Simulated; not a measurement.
Wanted: a low index with the onset over 4 eV, as computed with an electronic-structure code, LDA, independent particles, without spin-orbit coupling.

Which candidate fits best?
A. SnSe (Pnma)
B. CaO (Fm-3m)
C. PH4Cl (P-43m)
D. BaHfO3 (P4mm)
E. CdS (F-43m)

C. PH4Cl: onset 4.65 eV, n(1550 nm) = 1.96, ε∞ 3.80; CaO: onset 3.86 eV, n(1550 nm) = 2.02, ε∞ 4.04; BaHfO3: onset 3.66 eV, n(1550 nm) = 2.24, ε∞ 4.98; CdS: onset 0.92 eV, n(1550 nm) = 2.83, ε∞ 7.20; SnSe: onset 1.10 eV, n(1550 nm) = 4.69, ε∞ 19.17/25.40/23.13. Onset means α over 10⁴ cm⁻¹ along the first axis, or the direct gap if that lies higher, at a semilocal gap, which is as a rule too small; an indirect gap lets a real crystal absorb weakly lower down.

Cells made by substitution are models, which may or may not match a known phase.

Wall times in the study that this comes from, which may hold more runs than are used here (cutoff 420 eV), on shared hosts:

| run | level | formula | atoms | k-mesh | dense mesh | hardware | wall time |
| --- | --- | --- | --- | --- | --- | --- | --- |
| cell relaxation | PBE | PH4Cl | 6 | 5×5×5 | – | 2 threads of AMD EPYC 9R45 (Zen 5) | 2.2 s |
| SCF and bands | PBE | PH4Cl | 6 | 5×5×5 | – | 2 threads of AMD EPYC 9R45 (Zen 5) | 1.1 s |
| SCF and optical response | LDA | PH4Cl | 6 | 5×5×5 | 6×6×6 | 2 threads of AMD EPYC 9R45 (Zen 5) | 5.9 s |
| SCF and bands | PBE | CaO | 2 | 8×8×8 | – | 4 threads of Arm Neoverse V2 | 0.93 s |
| SCF and optical response | LDA | CaO | 2 | 8×8×8 | 10×10×10 | 4 threads of Arm Neoverse V2 | 2.2 s |
| SCF and bands | PBE | BaHfO3 | 5 | 6×6×6 | – | 4 threads of Arm Neoverse V2 | 4.9 s |
| SCF and optical response | LDA | BaHfO3 | 5 | 6×6×6 | 6×6×6 | 4 threads of Arm Neoverse V2 | 50 s |
| SCF and bands | PBE | CdS | 2 | 7×7×7 | – | 4 threads of Intel Xeon 6975P-C (Granite Rapids) | 0.63 s |
| SCF and optical response | LDA | CdS | 2 | 7×7×7 | 8×8×8 | 4 threads of Intel Xeon 6975P-C (Granite Rapids) | 4 s |
| SCF and optical response | LDA | SnSe | 8 | 2×5×5 | 2×6×6 | 4 threads of Arm Neoverse V1 | 3.6 min |
| SCF and bands | PBE | SnSe | 8 | 2×5×5 | – | 4 threads of Arm Neoverse V1 | 13 s |
